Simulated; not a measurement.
**BaGd2NiO5: which magnetic order is lowest**

A self-consistent run ends on one state, which hangs on the start. Several orders of BaGd2NiO5 are therefore started and their energies compared.

Program: an electronic-structure code. Level of theory: PBEsol with U = 6 eV on Gd f and U = 6 eV on Ni d; plane-wave spin-polarised DFT, collinear, default PAW files, self-consistent single point. Results are calculated unless marked as measured.

Report form: the programs' logs are mostly left out.

## Step 1: The structure

It takes space group Immm (No. 71, orthorhombic). The conventional cell has a = 3.788 Å, b = 5.755 Å, c = 11.332 Å, α = 90.00°, β = 90.00°, γ = 90.00°. Nearest to Ba lie 10 O at 2.88 to 2.93 Å. Gd has 7 O at 2.26 to 2.43 Å nearest. Nearest to Ni lie 6 O at 1.89 to 2.17 Å. O has 1 Ni at 2.17 Å and 3 Gd at 2.26 to 2.43 Å and 2 Ba at 2.93 Å nearest. Nearest to O lie 2 Ni at 1.89 Å and 2 Gd at 2.30 Å and 2 Ba at 2.88 Å. Farther neighbours and most contacts between anions are not listed.

## Step 2: Run 1 (ferro +++)

The first start has every moment pointing the same way.

input.yaml

```yaml
crystal:
  lattice:
    - [-1.89425, 2.8777, 5.6658]
    - [1.89425, -2.8777, 5.6658]
    - [1.89425, 2.8777, -5.6658]
  atoms:
    - { symbol: Ba, position: [0.5, 0.0, 0.5] }
    - { symbol: Gd, position: [0.2028, 0.2028, 0.0], spin: 7.0 }
    - { symbol: Gd, position: [0.7972, 0.7972, 0.0], spin: 7.0 }
    - { symbol: Ni, position: [0.0, 0.5, 0.5], spin: 2.0 }
    - { symbol: O, position: [0.3876, 0.6469, 0.7407] }
    - { symbol: O, position: [0.9062, 0.6469, 0.2593] }
    - { symbol: O, position: [0.6124, 0.3531, 0.2593] }
    - { symbol: O, position: [0.0938, 0.3531, 0.7407] }
    - { symbol: O, position: [0.0, 0.0, 0.0] }
magnetization:
  spin_polarized: true
kpoints:
  mp_grid: { grid: [8, 8, 8] }
hamiltonian:
  xc: pbesol
  hubbard:
    sites:
      - { species: Gd, l: f, u_eff: 6.0 }
      - { species: Ni, l: d, u_eff: 6.0 }
    projectors: ortho-atomic
scf:
  occupations: { method: fermi_dirac, width: 0.02 }
checkpoint:
  write: ground.run
  compress: false
  write_wavefunctions: false
  write_every: 100000
```

Started as:

```bash
$ dft run input.yaml --threads 4 --pin off --max-ram 16384MiB --backend cpu --events-out ev --progress --plain --runs-dir out
```

It took 1.9 min on 4 threads of Arm Neoverse V2, shared host; peak memory 4 GiB.

Site moment by atom:

```csv
atom,site moment (μB)
Ba1,0.00
Gd2,6.84
Gd3,6.84
Ni4,1.62
O5,0.03
O6,0.03
O7,0.03
O8,0.03
O9,0.05
```

The run ends ferromagnetic, with moments up to 6.84 μB.

## Step 3: Start 2: ferri ++−

Opposed moments come next; the k mesh has the same density, so that energies compare.

To compare like with like, the orbital state of the lowest run so far is carried over.

input.yaml

```yaml
crystal:
  lattice:
    - [-1.89425, 2.8777, 5.6658]
    - [1.89425, -2.8777, 5.6658]
    - [1.89425, 2.8777, -5.6658]
  atoms:
    - { symbol: Ba, position: [0.5, 0.0, 0.5] }
    - { symbol: Gd, position: [0.2028, 0.2028, 0.0], spin: 7.0 }
    - { symbol: Gd, position: [0.7972, 0.7972, 0.0], spin: 7.0 }
    - { symbol: Ni, position: [0.0, 0.5, 0.5], spin: -2.0 }
    - { symbol: O, position: [0.3876, 0.6469, 0.7407] }
    - { symbol: O, position: [0.9062, 0.6469, 0.2593] }
    - { symbol: O, position: [0.6124, 0.3531, 0.2593] }
    - { symbol: O, position: [0.0938, 0.3531, 0.7407] }
    - { symbol: O, position: [0.0, 0.0, 0.0] }
magnetization:
  spin_polarized: true
kpoints:
  mp_grid: { grid: [8, 8, 8] }
hamiltonian:
  xc: pbesol
  hubbard:
    occupation_matrices:
      a1_more:
        matrix:
          - [0.998, 0.0, 0.0, 0.0, 0.0, 0.0, 0.0]
          - [0.0, 0.998, 0.0, 0.0, 0.0, 0.0, 0.0]
          - [0.0, 0.0, 0.998, 0.0, 0.0, 0.0, 0.0]
          - [0.0, 0.0, 0.0, 0.998, 0.0, 0.0, 0.0]
          - [0.0, 0.0, 0.0, 0.0, 0.998, 0.0, 0.0]
          - [0.0, 0.0, 0.0, 0.0, 0.0, 0.998, 0.0]
          - [0.0, 0.0, 0.0, 0.0, 0.0, 0.0, 0.998]
      a1_less:
        matrix:
          - [0.0134, 0.0, 0.0, 0.0002, 0.0, 0.0, 0.0]
          - [0.0, 0.0073, 0.0, 0.0, 0.0, 0.0004, 0.0]
          - [0.0, 0.0, 0.0136, 0.0, 0.0, 0.0, -0.0039]
          - [0.0002, 0.0, 0.0, 0.0071, 0.0, 0.0, 0.0]
          - [0.0, 0.0, 0.0, 0.0, 0.0091, 0.0, 0.0]
          - [0.0, 0.0004, 0.0, 0.0, 0.0, 0.006, 0.0]
          - [0.0, 0.0, -0.0039, 0.0, 0.0, 0.0, 0.0112]
      a2_more:
        matrix:
          - [0.998, 0.0, 0.0, 0.0, 0.0, 0.0, 0.0]
          - [0.0, 0.998, 0.0, 0.0, 0.0, 0.0, 0.0]
          - [0.0, 0.0, 0.998, 0.0, 0.0, 0.0, 0.0]
          - [0.0, 0.0, 0.0, 0.998, 0.0, 0.0, 0.0]
          - [0.0, 0.0, 0.0, 0.0, 0.998, 0.0, 0.0]
          - [0.0, 0.0, 0.0, 0.0, 0.0, 0.998, 0.0]
          - [0.0, 0.0, 0.0, 0.0, 0.0, 0.0, 0.998]
      a2_less:
        matrix:
          - [0.0134, 0.0, 0.0, 0.0002, 0.0, 0.0, 0.0]
          - [0.0, 0.0073, 0.0, 0.0, 0.0, 0.0004, 0.0]
          - [0.0, 0.0, 0.0136, 0.0, 0.0, 0.0, -0.0039]
          - [0.0002, 0.0, 0.0, 0.0071, 0.0, 0.0, 0.0]
          - [0.0, 0.0, 0.0, 0.0, 0.0091, 0.0, 0.0]
          - [0.0, 0.0004, 0.0, 0.0, 0.0, 0.006, 0.0]
          - [0.0, 0.0, -0.0039, 0.0, 0.0, 0.0, 0.0112]
      a3_more:
        matrix:
          - [0.9941, 0.0, 0.0, 0.0012, 0.0]
          - [0.0, 0.9915, 0.0, 0.0, 0.0]
          - [0.0, 0.0, 0.9976, 0.0, 0.0]
          - [0.0012, 0.0, 0.0, 0.9914, 0.0]
          - [0.0, 0.0, 0.0, 0.0, 0.9974]
      a3_less:
        matrix:
          - [0.7663, 0.0, 0.0, 0.3531, 0.0]
          - [0.0, 0.9865, 0.0, 0.0, 0.0]
          - [0.0, 0.0, 0.1537, 0.0, 0.0]
          - [0.3531, 0.0, 0.0, 0.4349, 0.0]
          - [0.0, 0.0, 0.0, 0.0, 0.9953]
    sites:
      - { site: 1, l: f, u_eff: 6.0, starting_ns: [{ spin: up, occupation_matrix: a1_more }, { spin: down, occupation_matrix: a1_less }] }
      - { site: 2, l: f, u_eff: 6.0, starting_ns: [{ spin: up, occupation_matrix: a2_more }, { spin: down, occupation_matrix: a2_less }] }
      - { site: 3, l: d, u_eff: 6.0, starting_ns: [{ spin: up, occupation_matrix: a3_less }, { spin: down, occupation_matrix: a3_more }] }
    projectors: ortho-atomic
scf:
  occupations: { method: fermi_dirac, width: 0.02 }
  lower_state_search: "off"
checkpoint:
  write: ground.run
  compress: false
  write_wavefunctions: false
  write_every: 100000
```

It took 47 s on 4 threads; peak memory 1.5 GiB; 3.1 min of CPU time.

Site moment by atom:

```csv
atom,site moment (μB)
Ba1,0.00
Gd2,6.83
Gd3,6.83
Ni4,-1.62
O5,-0.08
O6,-0.08
O7,-0.08
O8,-0.08
O9,-0.07
```

The run ends ferrimagnetic, with moments up to 6.83 μB, 1.58 meV an atom above the first run in free energy.

## Step 4: Order 3, typed as antiferro q=(1/2,1/2,1/2) +−−++−

Wavevectors q are in fractions of the reciprocal vectors of the first cell as typed.

The shells start from the occupation matrices of the lowest run so far, in the hope that the orders share one orbital state.

This order needs a doubled cell of 18 atoms.

Edit input.yaml of step 3 so:

```diff
@@ -2,15 +2,24 @@
   lattice:
-    - [-1.89425, 2.8777, 5.6658]
-    - [1.89425, -2.8777, 5.6658]
-    - [1.89425, 2.8777, -5.6658]
+    - [-3.7885, 5.7554, 11.3316]
+    - [0.0, 0.0, 11.3316]
+    - [0.0, 5.7554, 0.0]
   atoms:
+    - { symbol: Ba, position: [0.0, 0.0, 0.5] }
     - { symbol: Ba, position: [0.5, 0.0, 0.5] }
-    - { symbol: Gd, position: [0.2028, 0.2028, 0.0], spin: 7.0 }
-    - { symbol: Gd, position: [0.7972, 0.7972, 0.0], spin: 7.0 }
+    - { symbol: Gd, position: [0.0, 0.2028, 0.0], spin: 7.0 }
+    - { symbol: Gd, position: [0.5, 0.2028, 0.0], spin: -7.0 }
+    - { symbol: Gd, position: [0.0, 0.7972, 0.0], spin: -7.0 }
+    - { symbol: Gd, position: [0.5, 0.7972, 0.0], spin: 7.0 }
+    - { symbol: Ni, position: [0.5, 0.5, 0.5], spin: 2.0 }
     - { symbol: Ni, position: [0.0, 0.5, 0.5], spin: -2.0 }
-    - { symbol: O, position: [0.3876, 0.6469, 0.7407] }
-    - { symbol: O, position: [0.9062, 0.6469, 0.2593] }
-    - { symbol: O, position: [0.6124, 0.3531, 0.2593] }
-    - { symbol: O, position: [0.0938, 0.3531, 0.7407] }
+    - { symbol: O, position: [0.5, 0.6469, 0.7407] }
+    - { symbol: O, position: [0.0, 0.6469, 0.7407] }
+    - { symbol: O, position: [0.0, 0.6469, 0.2593] }
+    - { symbol: O, position: [0.5, 0.6469, 0.2593] }
+    - { symbol: O, position: [0.0, 0.3531, 0.2593] }
+    - { symbol: O, position: [0.5, 0.3531, 0.2593] }
+    - { symbol: O, position: [0.5, 0.3531, 0.7407] }
+    - { symbol: O, position: [0.0, 0.3531, 0.7407] }
     - { symbol: O, position: [0.0, 0.0, 0.0] }
+    - { symbol: O, position: [0.5, 0.0, 0.0] }
 magnetization:
@@ -18,3 +27,3 @@
 kpoints:
-  mp_grid: { grid: [8, 8, 8] }
+  mp_grid: { grid: [4, 8, 8] }
 hamiltonian:
@@ -74,5 +83,8 @@
     sites:
-      - { site: 1, l: f, u_eff: 6.0, starting_ns: [{ spin: up, occupation_matrix: a1_more }, { spin: down, occupation_matrix: a1_less }] }
-      - { site: 2, l: f, u_eff: 6.0, starting_ns: [{ spin: up, occupation_matrix: a2_more }, { spin: down, occupation_matrix: a2_less }] }
-      - { site: 3, l: d, u_eff: 6.0, starting_ns: [{ spin: up, occupation_matrix: a3_less }, { spin: down, occupation_matrix: a3_more }] }
+      - { site: 2, l: f, u_eff: 6.0, starting_ns: [{ spin: up, occupation_matrix: a1_more }, { spin: down, occupation_matrix: a1_less }] }
+      - { site: 3, l: f, u_eff: 6.0, starting_ns: [{ spin: up, occupation_matrix: a1_less }, { spin: down, occupation_matrix: a1_more }] }
+      - { site: 4, l: f, u_eff: 6.0, starting_ns: [{ spin: up, occupation_matrix: a2_less }, { spin: down, occupation_matrix: a2_more }] }
+      - { site: 5, l: f, u_eff: 6.0, starting_ns: [{ spin: up, occupation_matrix: a2_more }, { spin: down, occupation_matrix: a2_less }] }
+      - { site: 6, l: d, u_eff: 6.0, starting_ns: [{ spin: up, occupation_matrix: a3_more }, { spin: down, occupation_matrix: a3_less }] }
+      - { site: 7, l: d, u_eff: 6.0, starting_ns: [{ spin: up, occupation_matrix: a3_less }, { spin: down, occupation_matrix: a3_more }] }
     projectors: ortho-atomic
```

The job ended after 1.8 min (4 threads; peak memory 3.3 GiB; 7.2 min of CPU time).

Site moment by atom:

```csv
atom,site moment (μB)
Ba1,0.00
Ba2,0.00
Gd3,6.83
Gd4,-6.83
Gd5,-6.85
Gd6,6.85
Ni7,1.62
Ni8,-1.62
O9,0.02
O10,-0.02
O11,-0.02
O12,0.02
O13,-0.07
O14,0.07
O15,0.07
O16,-0.07
O17,0.06
O18,-0.06
```

The run ends antiferromagnetic, with moments up to 6.85 μB, 0.610 meV an atom above the first run in free energy.

## Step 5: Run 4 (antiferro q=(0,1/2,1/2) +−−+−+)

The density is converged from the given moments; the state reached depends on that start.

To compare like with like, the orbital state of the lowest run so far is carried over.

The cell is doubled to 18 atoms to hold this order.

This run holds the same structure in another cell (a 13.262 → 6.631 Å, b 11.332 → 13.262 Å, c 5.755 → 3.788 Å, α 90.0 → 73.4°, β 64.3 → 106.6°, γ 31.3 → 62.6°).

Edit input.yaml of step 4 so:

```diff
@@ -2,24 +2,24 @@
   lattice:
-    - [-3.7885, 5.7554, 11.3316]
-    - [0.0, 0.0, 11.3316]
-    - [0.0, 5.7554, 0.0]
+    - [-1.89425, 2.8777, 5.6658]
+    - [3.7885, -5.7554, 11.3316]
+    - [3.7885, 0.0, 0.0]
   atoms:
-    - { symbol: Ba, position: [0.0, 0.0, 0.5] }
-    - { symbol: Ba, position: [0.5, 0.0, 0.5] }
-    - { symbol: Gd, position: [0.0, 0.2028, 0.0], spin: 7.0 }
-    - { symbol: Gd, position: [0.5, 0.2028, 0.0], spin: -7.0 }
-    - { symbol: Gd, position: [0.0, 0.7972, 0.0], spin: -7.0 }
-    - { symbol: Gd, position: [0.5, 0.7972, 0.0], spin: 7.0 }
-    - { symbol: Ni, position: [0.5, 0.5, 0.5], spin: 2.0 }
-    - { symbol: Ni, position: [0.0, 0.5, 0.5], spin: -2.0 }
[... 23 atom lines left out ...]
+    - { symbol: O, position: [0.0938, 0.3062, 0.7407] }
     - { symbol: O, position: [0.0, 0.0, 0.0] }
-    - { symbol: O, position: [0.5, 0.0, 0.0] }
+    - { symbol: O, position: [0.0, 0.5, 0.0] }
 magnetization:
@@ -27,3 +27,3 @@
 kpoints:
-  mp_grid: { grid: [4, 8, 8] }
+  mp_grid: { grid: [8, 4, 8] }
 hamiltonian:
@@ -87,4 +87,4 @@
       - { site: 5, l: f, u_eff: 6.0, starting_ns: [{ spin: up, occupation_matrix: a2_more }, { spin: down, occupation_matrix: a2_less }] }
-      - { site: 6, l: d, u_eff: 6.0, starting_ns: [{ spin: up, occupation_matrix: a3_more }, { spin: down, occupation_matrix: a3_less }] }
-      - { site: 7, l: d, u_eff: 6.0, starting_ns: [{ spin: up, occupation_matrix: a3_less }, { spin: down, occupation_matrix: a3_more }] }
+      - { site: 6, l: d, u_eff: 6.0, starting_ns: [{ spin: up, occupation_matrix: a3_less }, { spin: down, occupation_matrix: a3_more }] }
+      - { site: 7, l: d, u_eff: 6.0, starting_ns: [{ spin: up, occupation_matrix: a3_more }, { spin: down, occupation_matrix: a3_less }] }
     projectors: ortho-atomic
```

It took 80 s on 4 threads; peak memory 3.9 GiB; 5.3 min of CPU time.

The run ends antiferromagnetic, with moments up to 6.84 μB, 0.0870 meV an atom below the first run in free energy.

## Step 6: Order 5, typed as antiferro q=(0,0,1/2) +−−++−

A self-consistent run from these starting moments shows which magnetic state they lead to.

To compare like with like, the orbital state of the lowest run so far is carried over.

The cell is doubled to 18 atoms to hold this order.

This run holds the same structure in another cell (b 13.262 → 6.631 Å, c 3.788 → 13.262 Å, α 73.4 → 146.8°, β 106.6 → 128.6°).

input.yaml

```yaml
crystal:
  lattice:
    - [-1.89425, 2.8777, 5.6658]
    - [1.89425, -2.8777, 5.6658]
    - [3.7885, 5.7554, -11.3316]
  atoms:
    - { symbol: Ba, position: [0.5, 0.0, 0.25] }
    - { symbol: Ba, position: [0.5, 0.0, 0.75] }
    - { symbol: Gd, position: [0.2028, 0.2028, 0.0], spin: 7.0 }
    - { symbol: Gd, position: [0.2028, 0.2028, 0.5], spin: -7.0 }
    - { symbol: Gd, position: [0.7972, 0.7972, 0.0], spin: -7.0 }
    - { symbol: Gd, position: [0.7972, 0.7972, 0.5], spin: 7.0 }
    - { symbol: Ni, position: [0.0, 0.5, 0.25], spin: 2.0 }
    - { symbol: Ni, position: [0.0, 0.5, 0.75], spin: -2.0 }
    - { symbol: O, position: [0.3876, 0.6469, 0.37035] }
    - { symbol: O, position: [0.3876, 0.6469, 0.87035] }
    - { symbol: O, position: [0.9062, 0.6469, 0.12965] }
    - { symbol: O, position: [0.9062, 0.6469, 0.62965] }
    - { symbol: O, position: [0.6124, 0.3531, 0.12965] }
    - { symbol: O, position: [0.6124, 0.3531, 0.62965] }
    - { symbol: O, position: [0.0938, 0.3531, 0.37035] }
    - { symbol: O, position: [0.0938, 0.3531, 0.87035] }
    - { symbol: O, position: [0.0, 0.0, 0.0] }
    - { symbol: O, position: [0.0, 0.0, 0.5] }
magnetization:
  spin_polarized: true
kpoints:
  mp_grid: { grid: [8, 8, 4] }
hamiltonian:
  xc: pbesol
  hubbard:
    occupation_matrices:
      a1_more:
        matrix:
          - [0.998, 0.0, 0.0, 0.0, 0.0, 0.0, 0.0]
          - [0.0, 0.998, 0.0, 0.0, 0.0, 0.0, 0.0]
          - [0.0, 0.0, 0.998, 0.0, 0.0, 0.0, 0.0]
          - [0.0, 0.0, 0.0, 0.998, 0.0, 0.0, 0.0]
          - [0.0, 0.0, 0.0, 0.0, 0.998, 0.0, 0.0]
          - [0.0, 0.0, 0.0, 0.0, 0.0, 0.998, 0.0]
          - [0.0, 0.0, 0.0, 0.0, 0.0, 0.0, 0.998]
      a1_less:
        matrix:
          - [0.0135, 0.0, 0.0001, 0.0002, 0.0, 0.0, 0.0]
          - [0.0, 0.0076, 0.0, 0.0, 0.0, 0.0002, 0.0]
          - [0.0001, 0.0, 0.0139, 0.0003, 0.0, 0.0, -0.0039]
          - [0.0002, 0.0, 0.0003, 0.0074, 0.0, 0.0, -0.0001]
          - [0.0, 0.0, 0.0, 0.0, 0.0093, 0.0, 0.0]
          - [0.0, 0.0002, 0.0, 0.0, 0.0, 0.006, 0.0]
          - [0.0, 0.0, -0.0039, -0.0001, 0.0, 0.0, 0.0111]
      a2_more:
        matrix:
          - [0.998, 0.0, 0.0, 0.0, 0.0, 0.0, 0.0]
          - [0.0, 0.998, 0.0, 0.0, 0.0, 0.0, 0.0]
          - [0.0, 0.0, 0.998, 0.0, 0.0, 0.0, 0.0]
          - [0.0, 0.0, 0.0, 0.998, 0.0, 0.0, 0.0]
          - [0.0, 0.0, 0.0, 0.0, 0.998, 0.0, 0.0]
          - [0.0, 0.0, 0.0, 0.0, 0.0, 0.998, 0.0]
          - [0.0, 0.0, 0.0, 0.0, 0.0, 0.0, 0.998]
      a2_less:
        matrix:
          - [0.0135, 0.0, 0.0001, 0.0002, 0.0, 0.0, 0.0]
          - [0.0, 0.0076, 0.0, 0.0, 0.0, 0.0002, 0.0]
          - [0.0001, 0.0, 0.0139, 0.0003, 0.0, 0.0, -0.0039]
          - [0.0002, 0.0, 0.0003, 0.0074, 0.0, 0.0, -0.0001]
          - [0.0, 0.0, 0.0, 0.0, 0.0093, 0.0, 0.0]
          - [0.0, 0.0002, 0.0, 0.0, 0.0, 0.006, 0.0]
          - [0.0, 0.0, -0.0039, -0.0001, 0.0, 0.0, 0.0111]
      a3_more:
        matrix:
          - [0.9942, 0.0, -0.0001, 0.001, 0.0]
          - [0.0, 0.991, 0.0, 0.0, 0.0]
          - [-0.0001, 0.0, 0.9978, 0.0002, 0.0]
          - [0.001, 0.0, 0.0002, 0.9915, 0.0]
          - [0.0, 0.0, 0.0, 0.0, 0.9974]
      a3_less:
        matrix:
          - [0.7664, 0.0, 0.0007, 0.3524, 0.0]
          - [0.0, 0.9869, 0.0, 0.0, 0.0]
          - [0.0007, 0.0, 0.1539, -0.0012, 0.0]
          - [0.3524, 0.0, -0.0012, 0.4363, 0.0]
          - [0.0, 0.0, 0.0, 0.0, 0.9952]
    sites:
      - { site: 2, l: f, u_eff: 6.0, starting_ns: [{ spin: up, occupation_matrix: a1_more }, { spin: down, occupation_matrix: a1_less }] }
      - { site: 3, l: f, u_eff: 6.0, starting_ns: [{ spin: up, occupation_matrix: a1_less }, { spin: down, occupation_matrix: a1_more }] }
      - { site: 4, l: f, u_eff: 6.0, starting_ns: [{ spin: up, occupation_matrix: a2_less }, { spin: down, occupation_matrix: a2_more }] }
      - { site: 5, l: f, u_eff: 6.0, starting_ns: [{ spin: up, occupation_matrix: a2_more }, { spin: down, occupation_matrix: a2_less }] }
      - { site: 6, l: d, u_eff: 6.0, starting_ns: [{ spin: up, occupation_matrix: a3_more }, { spin: down, occupation_matrix: a3_less }] }
      - { site: 7, l: d, u_eff: 6.0, starting_ns: [{ spin: up, occupation_matrix: a3_less }, { spin: down, occupation_matrix: a3_more }] }
    projectors: ortho-atomic
scf:
  occupations: { method: fermi_dirac, width: 0.02 }
  lower_state_search: "off"
checkpoint:
  write: ground.run
  compress: false
  write_wavefunctions: false
  write_every: 100000
```

Wall time 1.8 min (4 threads); peak memory 6 GiB.

The run ends antiferromagnetic, with moments up to 6.84 μB, 6.79 meV an atom below the first run in free energy.

[end of part 1 of 2]

[Logs and program files are shortened in this print: banners, set-up blocks, solver, clock and traceback lines can be left out without a mark of their own.]

[Logs are printed without paths, hosts, clocks, repeated set-up lines and the standing remarks that a program may print on its own settings, such as how far it seeks lower states.]

[Hosts, paths, dates, database ids (printed as entryN), source tags and the programs' standing remarks are cut or masked in the printed files.]

[Where a cell is said to come from a database of computed structures, the database is the Materials Project.]
